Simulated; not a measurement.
# Quasiparticle gap of CdGa2Se4 (I-4), part 2 of 2

Aim: the quasiparticle gap of CdGa2Se4 (I-4), starting from LDA.

LDA, then G0W0 on it, plane waves, PAW. Known limits of the many-body steps: finite bands, screening cutoff and k mesh; no spin-orbit coupling in G0W0; d shells not analysed.

So far. Step 2 (The LDA band structure): Over mesh and path the gap is 1.287 eV, direct, at k = Γ. Step 3 (One-shot GW): Over 12 of 14 irreducible mesh points the G0W0 gap is 2.353 eV, direct, at k = Γ. The LDA gap of this run on the mesh is 1.287 eV. The two states that bound the G0W0 gap lie that far apart at the start, so the correction of the gap is 2.353 − 1.287 = +1.066 eV. The start of this run differs from the step before in mesh (6×6×6 and 4×4×4).

In doubt: masses and optical values from hybrid runs of this build are listed as unsure (in some of the runs), which bears on the screening that GW takes from such a start.

### 4. Spin-orbit coupling

This run has two-component orbitals with spin-orbit coupling.

This step: DFT, LDA with spin-orbit coupling, plane waves, PAW; PAW set soft_1.

input.yaml

```yaml
crystal:
  lattice:
    - [-2.8715, 2.8715, 5.365]
    - [2.8715, -2.8715, 5.365]
    - [2.8715, 2.8715, -5.365]
  atoms:
    - { symbol: Cd, position: [0.0, 0.0, 0.0] }
    - { symbol: Ga, position: [0.75, 0.25, 0.5] }
    - { symbol: Ga, position: [0.5, 0.5, 0.0] }
    - { symbol: Se, position: [0.3968223944, 0.4127217193, 0.5321185268] }
    - { symbol: Se, position: [0.5872782807, 0.1193968075, -0.0158993249] }
    - { symbol: Se, position: [0.8806031925, 0.8647038676, 0.4678814732] }
    - { symbol: Se, position: [0.1352961324, 0.6031776056, 1.0158993249] }
kpoints:
  mp_grid: { grid: [6, 6, 6] }
  band_path:
    path:
      - [0.0, 0.0, 0.0]
      - [0.0, 0.0, 0.5]
      - [0.25, 0.25, 0.25]
      - [0.0, 0.5, 0.0]
      - [0.5, 0.5, -0.5]
      - [0.32161734, 0.67838266, -0.32161734]
      - [-0.32161734, 0.32161734, 0.32161734]
      - [-0.14323468, 0.14323468, 0.5]
    npoints: 1
hamiltonian:
  xc: lda
  pseudopotentials: { kind: paw_fr, paw: { folder: soft_1 }, xc_functional: pbe }
scf:
  occupations: { method: fermi_dirac, width: 0.02 }
  n_extra_bands: 12
magnetization:
  noncollinear: true
  spin_orbit: true
output:
  eigenvalues: true
```

Launch:

```console
dft run input.yaml --threads 24 --pin off --max-ram 82944MiB --backend cuda --events-out ev --progress --plain --runs-dir out --devices 1 --max-vram 78GiB
```

Numbers of over 12 decimals in the logs are rounded to 6 here.

The program printed:

```text
[...]
GPUs: using 1 of 1 available (devices: 1).
[...]
non-collinear run that drives no moment, with spin-orbit: no starting moment large enough to seed its density (crystal.atoms[].spin), no starting occupations that ask for one, no magnetisation constraint and no magnetic field, so the semilocal B_xc is pinned to zero
[...]
Crystal: 7 atoms, lattice volume = 176.949 Å³
Basis set: ecut = 420 eV, 3457 PW (Γ)
Bands: 122, of which v1, the nominal top of the filled ones, is band 110 counted from 1 (109 counted from 0)
Symmetry: 4 space group operations + 4 with time reversal
[...]
k-points: 36 of 216 (time reversal used)
Projection manifold: j_resolved (fully-relativistic pseudo-atomic orbitals)
[...]
SCF iter   1: F=—  HF=-37074.289085 eV  |F-HF|=—  |Δ(HF+E_count)|=         —  Δρ=5.37e-2  dr2=5.22e0  dr2_m=0.00e0 (ungated)  ethr=3.10e-3  |M|=0.00e0 ∫|m|=0.00e0 μB  |m|>n=0.0e0 m-floor=0.0e0 τ_xc=0.0e0  β_m=0.30  ⟨swp⟩=7.0  Hψ=20155  notcnv=0
[...]
spin=Noncollinear: Resta preconditioning applied to the charge; magnetization (m_x, m_y, m_z) channels mix plain (no charge-response kernel on spin).
SCF iter   2: F=—  HF=-37073.079992 eV  |F-HF|=—  |Δ(HF+E_count)|=    1.21e0  Δρ=3.32e-2  dr2=1.90e0  dr2_m=0.00e0 (ungated)  ethr=3.10e-3  |M|=0.00e0 ∫|m|=0.00e0 μB  |m|>n=0.0e0 m-floor=0.0e0 τ_xc=0.0e0  β_m=0.51  ⟨swp⟩=2.6  Hψ=6785  notcnv=0  defer=208
SCF iter   3: F=—  HF=-37072.379628 eV  |F-HF|=—  |Δ(HF+E_count)|=   7.00e-1  Δρ=9.11e-3  dr2=1.09e-1  dr2_m=0.00e0 (ungated)  ethr=1.73e-3  |M|=0.00e0 ∫|m|=0.00e0 μB  |m|>n=0.0e0 m-floor=0.0e0 τ_xc=0.0e0  β_m=0.59  ⟨swp⟩=3.0  Hψ=5821  notcnv=0  defer=208
[...]
SCF 1 converged in 9 iterations: F = -37072.344497 eV  dr2 = 6.97e-8
[...]
SCF converged after 9 iterations
[...]
```

It took 3.3 s on 1 × NVIDIA GB200 (shared by 2 runs) with 24 threads of Arm Neoverse V2, shared host; peak memory 1.4 GiB.

This step gave:

```yaml
gap: 1.150 eV
valence_top_at: Γ
conduction_bottom_at: Γ
least_direct_gap: 1.150 eV
```

Over mesh and listed points the gap is 1.150 eV, direct, at k = Γ. LDA+SOC against LDA: 1.150 − 1.287 = −0.137 eV, with the same mesh, set of files (read in its fully relativistic form for the spin-orbit run) and cutoff, and both edges at the same k points. The spin-orbit run sees mesh and listed points alone, so its gap is an upper bound: the coupling can move an edge off these points, the more so as this crystal has no centre of inversion, and the change over the zone, its sign included where it is small, is not known.

### 5. The runs together

Each gap is the least one over the points named; times are wall times on shared hosts, not benchmarks. A G0W0 time includes the run's own self-consistent start. Runs with listed points see these and the mesh alone, so an edge that moves elsewhere is missed. Rows marked * are further runs, not shown as steps, whose inputs differ from the G0W0 step on the same start in the columns given; solver thresholds can differ too.

| level | mesh | files, cutoff | bands summed, screening | points | gap (eV) | valence top | conduction bottom | least direct gap (eV) | time |
| --- | --- | --- | --- | --- | --- | --- | --- | --- | --- |
| LDA | 6×6×6 | soft_1 PAW, 420 eV | - | mesh and path | 1.287 | Γ | Γ | 1.287 | 1.8 s |
| LDA+SOC | 6×6×6 | soft_1 PAW, 420 eV | - | mesh and listed points | 1.150 | Γ | Γ | 1.150 | 3.3 s |
| G0W0@LDA* | 4×4×4 | soft_1 PAW, 420 eV | 214, 54 eV | 12 of 14 irreducible mesh points | 2.283 | Γ | Γ | 2.283 | 8.5 s |
| G0W0@LDA* | 4×4×4 | soft_1 PAW, 420 eV | 505, 108 eV | 12 of 14 irreducible mesh points | 2.346 | Γ | Γ | 2.346 | 26 s |
| G0W0@LDA | 4×4×4 | soft_1 PAW, 420 eV | 1025, 180 eV | 12 of 14 irreducible mesh points | 2.353 | Γ | Γ | 2.353 | 1.9 min |
| G0W0@LDA* | 4×4×4 | soft_1 PAW, 420 eV | 505, 108 eV, plasmon pole | 12 of 14 irreducible mesh points | 2.386 | Γ | Γ | 2.386 | 17 s |

### 6. Summary of results

| Property | Result |
| --- | --- |
| LDA gap over mesh and path | 1.287 eV, direct, at k = Γ |
| G0W0@LDA gap over 12 of 14 irreducible mesh points | 2.353 eV, direct, at k = Γ |
| LDA+SOC gap over mesh and listed points | 1.150 eV |
| GW settings | 4×4×4 mesh, 970 empty bands, screening to 180 eV, PAW set soft_1 files |
| known limits | finite bands, screening cutoff and k mesh; no spin-orbit coupling in G0W0; d shells not analysed |

In words: Over 12 of 14 irreducible mesh points the G0W0 gap is 2.353 eV, direct, at k = Γ. The LDA gap of this run on the mesh is 1.287 eV. The two states that bound the G0W0 gap lie that far apart at the start, so the correction of the gap is 2.353 − 1.287 = +1.066 eV. The valence state moves by 5.860 − 6.445 = −0.585 eV and the conduction state by 8.213 − 7.732 = +0.481 eV, on the run's own scale; with 214 bands the edge states move by −0.034 and +0.962 eV, so the split between the edges depends on the bands and cutoff. Both edges that LDA shows over mesh and path lie at k points where levels were corrected. Levels at other points were not corrected, so a lower G0W0 gap elsewhere in the zone is not ruled out. From 214 bands and 54 eV to 1025 bands and 180 eV the gap moves by 2.353 − 2.283 = +0.070 eV (rung by rung 2.283, 2.346, 2.353 eV); bands and screening cutoff rise together, so their parts are not told apart. A line in one over the bands through the two highest rungs gives 2.353 + (2.353 − 2.346) × 505 / (1025 − 505) = 2.360 eV, and through the pair below 2.346 + (2.346 − 2.283) × 214 / (505 − 214) = 2.392 eV. From the gaps as printed the two differ by 0.032 eV, at the edge of the 0.030 eV asked, so no limit is taken and it is not known. With the plasmon pole model in place of the contour deformation model and all else as in the G0W0@LDA row with 505 bands, the gap differs by 2.386 − 2.346 = +0.040 eV. G0W0 on other starts in this series, not shown as steps and not all at these settings: 2.943 eV on HSE06 (4×4×4, soft_1 PAW, 505 bands, 108 eV). LDA+SOC against LDA: 1.150 − 1.287 = −0.137 eV, with the same mesh, set of files (read in its fully relativistic form for the spin-orbit run) and cutoff, and both edges at the same k points. The spin-orbit run sees mesh and listed points alone, so its gap is an upper bound: the coupling can move an edge off these points, the more so as this crystal has no centre of inversion, and the change over the zone, its sign included where it is small, is not known. What spin-orbit coupling does to the G0W0 levels was not computed, so no sum with the G0W0 gap is formed. The G0W0 runs are scalar-relativistic. One-shot GW is known to converge slowly in bands for compounds with shallow d shells. The cell holds Cd and Ga; the filling of the d shell and its place against the gap were not analysed here. No pair of G0W0 runs that differ in the mesh alone is shown (4×4×4 is a supercell whose nearest images lie 23 Å apart), so the error from the mesh is not known here. G0W0 is shown with one set of atomic data (soft_1 PAW), so the error from the files is not known here.

[Paths, hosts, dates, memory and timing lines, banners, echoed tables and standing remarks are left out of the program output.]

[Logs are printed without paths, hosts, clocks, repeated set-up lines and the standing remarks that a program may print on its own settings, such as how far it seeks lower states.]

[Runs of the session that timed out or met a known fault of the program may be left out.]

[Cells called generated may have been cut or substituted from an entry of the Crystallography Open Database or the Materials Project.]

[Hosts, paths, dates, database ids (printed as entryN), source tags and the programs' standing remarks are cut or masked in the printed files.]

[Where an RPA ε∞ is given, it is that of the G0W0 mesh and is not shown converged in it. Names of k-points follow the symmetry that the program found, which can be lower than the space group named. Band edges on a path are those of the sampled points; other points can move an edge, and change direct to indirect where valleys lie close.]

[Hybrid gaps are those of their k-mesh and are not shown converged in it.]
